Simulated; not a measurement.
# Bands by layer and vacuum level of bilayer ZnGa2S4, part 3 of 3

How far below the vacuum do the levels of bilayer ZnGa2S4 lie, and where along the normal do they sit?

DFT, LDA, plane-wave PAW, default files, scalar-relativistic.

So far, work function, upper face (eV): step 3 (relaxing the atoms) 4.11; step 4 (bands by layer) 4.11; step 5 (before relaxation) 4.14.

### Step 6. Other settings

This step: DFT, LDA, plane-wave PAW, default files, scalar-relativistic; changed: scf.occupations.width = 0.025, scf.occupations.method = "cold", scf.mixing.preconditioner = "none".

Some settings are changed to see whether the read-outs move.

input.yaml

```yaml
crystal:
  lattice:
    - [3.7311184451, -3.0e-10, 0.0]
    - [-1.8655592223, 3.2312433581, 0.0]
    - [0.0, 0.0, 36.2327285451]
  atoms:
    - { symbol: S, position: [0.0, 0.0, 0.7741581874] }
    - { symbol: Ga, position: [0.6666666667, 0.3333333333, 0.7490047266] }
    - { symbol: S, position: [0.6666666667, 0.3333333333, 0.6882981305] }
    - { symbol: Ga, position: [0.3333333333, 0.6666666667, 0.6500833866] }
    - { symbol: S, position: [0.0, 0.0, 0.6199114548] }
    - { symbol: Zn, position: [0.0, 0.0, 0.5531318266] }
    - { symbol: S, position: [0.3333333333, 0.6666666667, 0.5370980116] }
    - { symbol: S, position: [0.0, 0.0, 0.4646597243] }
    - { symbol: Ga, position: [0.3333333333, 0.6666666667, 0.440875809] }
    - { symbol: S, position: [0.3333333333, 0.6666666667, 0.3795888544] }
    - { symbol: Ga, position: [0.6666666667, 0.3333333333, 0.3421889152] }
    - { symbol: S, position: [0.0, 0.0, 0.3116199451] }
    - { symbol: Zn, position: [0.0, 0.0, 0.2444706987] }
    - { symbol: S, position: [0.6666666667, 0.3333333333, 0.2280203193] }
kpoints:
  mp_grid: { grid: [12, 12, 1] }
scf:
  occupations: { method: cold, width: 0.025 }
  n_extra_bands: 15
  mixing: { preconditioner: none }
hamiltonian:
  xc: lda
  pseudopotentials: { kind: paw }
output:
  forces: true
  write_potential: true
  volumetric_format: []
  dos:
    projected: true
    de: 0.05
    e_range: [-30, 12]
    method: { smearing: { sigma: 0.15, scheme: gaussian } }
efield:
  axis: 3
  dipole_correction: true
```

Command:

```
$ dft run input.yaml --threads 8 --pin off --max-ram 20480MiB --backend cpu --events-out ev --progress --plain --runs-dir out
```

Wall time 25 s (8 threads of Arm Neoverse V2, shared host); peak memory 1.7 GiB.

This step gave:

```
free energy                                    : -28284.8072 eV
energy at zero smearing                        : -28284.8070 eV
Fermi energy                                   : 2.310 eV
share of occupied states in no projected shell : 0.0061 of the occupied states in the window
DOS at the Fermi level                         : 2.033 states/eV/cell
work function, lower face                      : 7.170 eV
```

The DOS has structure finer than the step of the table below, so its rows give means over 1 eV, whole bins alone (the curve runs from -18.8 to 3.48 eV). Peaks (eV: height): total -16.6: 24.5, -15.9: 51.0, -15.3: 29.3, -6.2: 23.3; S 3p -4.2: 7.42, -3.6: 7.51, -2.2: 8.58, -1.7: 7.28; Zn 3d -6.2: 19.5; S 3s -13.0: 5.85, -12.3: 5.02, -11.9: 4.02, -11.3: 3.01; Ga 4p -13.0: 1.27, -5.1: 1.73, -4.2: 1.67, 2.5: 1.75.

* holds the states left over by the projection beside any projected weight of its own. Table of DOS by E, zero at the Fermi level; means over each step; 7 of 9 lines; values in states/eV/cell:

```tsv
E (eV)	total	S 3p	Zn 3d	S 3s	Ga 4p	Ga 4s	Zn 4s
-18	0	0	0	0	0	0	0
-17	8.19	0.0432	0	0.229	0.0439	0.0132	3.1e-5
-16	23.8	0.109	3.9e-4	0.523	0.0875	0.0655	0.00257
-15	9.80	0.0713	6.9e-4	0.962	0.247	0.316	0.00897
-14	4.32	0.0820	0.00295	2.62	0.859	0.388	0.0229
-13	4.77	0.0573	0.0145	3.29	0.812	0.148	0.106
-12	4.14	0.0498	0.136	3.29	0.188	0.0467	0.295
-11	1.03	0.00912	0.0646	0.904	0.00285	4.9e-4	0.0443
-10	0	0	0	0	0	0	0
-9	0.861	0.411	0.00169	0.0322	0.0422	0.362	6.4e-4
-8	3.64	1.73	0.0658	0.237	0.160	1.39	0.0139
-7	7.28	1.71	4.31	0.211	0.179	0.757	0.0714
-6	17.8	2.92	13.4	0.234	0.729	0.267	0.206
-5	7.84	4.77	0.863	0.322	1.32	0.235	0.242
-4	8.52	6.24	0.283	0.271	1.24	0.114	0.262
-3	7.22	5.94	0.165	0.202	0.598	0.0493	0.120
-2	7.62	6.69	0.263	0.122	0.246	0.0363	0.0549
-1	4.66	4.02	0.239	0.0866	0.0796	0.0487	0.0411
0	3.49	2.59	0.134	0.0982	0.169	0.345	0.0179
1	4.20	1.63	0.00717	0.218	0.509	1.45	0.00473
2	3.78	1.30	0.00357	0.259	0.809	0.974	0.0154
```

Simulated valence spectra by photon energy, shown to 13 eV, since a deeper line would dwarf them at some energies; the 100 % can be that line's tail at the edge; this run's widths, added to any smearing of the DOS itself: Gaussian 0.3 eV, Lorentzian 0.1 eV. The intensity by binding energy, zero at the Fermi level; values in % of the maximum within 13 eV:

```tsv
binding energy (eV)	21.2 eV	40.8 eV	1253.6 eV	1486.7 eV	9251.7 eV
-1	0.416	0.346	0.181	0.192	0.225
0	4.89	4.70	2.60	2.95	6.01
1	29.1	8.76	9.21	9.90	10.5
2	43.0	18.9	11.2	12.0	11.6
3	68.9	47.1	14.4	15.3	15.9
4	90.7	82.4	18.0	19.1	22.6
5	85.8	82.0	21.3	22.7	29.4
6	61.0	68.9	63.4	65.9	40.6
7	20.7	31.3	27.0	27.6	30.0
8	33.6	41.3	15.9	18.3	60.6
9	11.1	17.7	4.02	4.51	12.5
10	0.499	1.24	0.624	0.670	1.24
11	-	1.28	1.73	2.11	9.23
12	-	7.11	17.8	21.7	77.4
```

Spectra as before, but with a recipe of its own (widths, and in some runs the light), which changes peak heights and what is resolved: Gaussian 0.3 eV, Lorentzian 0.1 eV plus 0 times the binding energy, unpolarised light, analyser at 60°, emission 60° from the normal, Fermi edge at 300 K; some photon energies differ too.

The two runs compared:

```tsv
quantity	this run	base run	difference
work function, upper face (eV)	4.1442	4.1143	0.0299
work function, lower face (eV)	7.1697	7.1351	0.0346
DOS at the Fermi level (states/eV/cell)	2.0331	1.8531	0.180
```

One result that differs is the work function, lower face, 7.17 eV against 7.14 eV.

The work function move by 0.03 eV at most against the base run, so this change doesn't matter for them.

### Step 7. What came out

```
work function : 4.11 eV (other face 7.14 eV)
```

What this shows: The Fermi level of bilayer ZnGa2S4 lies 4.11 eV (other face 7.14 eV) below the vacuum. At 21.2 eV the valence spectrum has its highest listed peaks within 10.7 eV at 1.1 eV (S 3p), 2.4 eV (S 3p), 3.7 eV (S 3p), 4.2 eV (S 3p) and 5.0 eV (S 3p). At 1486.7 eV the valence spectrum has its highest listed peaks within 13 eV at 4.3 eV (S 3p) and 6.4 eV (Zn 3d), and the deeper Ga 3d line at 16.0 eV is higher still (without the spin–orbit splitting that a measurement shows). The shell named is the one with most of the intensity, cross sections included, not always the one with most states there. In the main run, from 1486.7 eV towards hard X-rays the S 3s share grows by 39 points, as its cross section falls more slowly with photon energy than those of the shells it gains on. With the starting positions, the work function moves from 4.11 to 4.14 eV. The structure comes from a computed Materials Project entry, not from a measurement. The in-plane lattice is the parent's, not this functional's own. Semilocal functionals put filled localised shells such as Ga 3d too near the top of the filled states. The program warns of density or levels in the vacuum in some of these runs, so vacuum levels and energy differences can be a little off.

[Logs are printed without paths, hosts, clocks, repeated set-up lines and the standing remarks that a program may print on its own settings, such as how far it seeks lower states.]

[Hosts, paths, dates, database ids (printed as entryN), source tags and the programs' standing remarks are cut or masked in the printed files.]

[Maps of the electrostatic potential energy from the program leave out the sawtooth potential of an applied field or a dipole correction, so their vacuum need not be flat; work functions include it.]
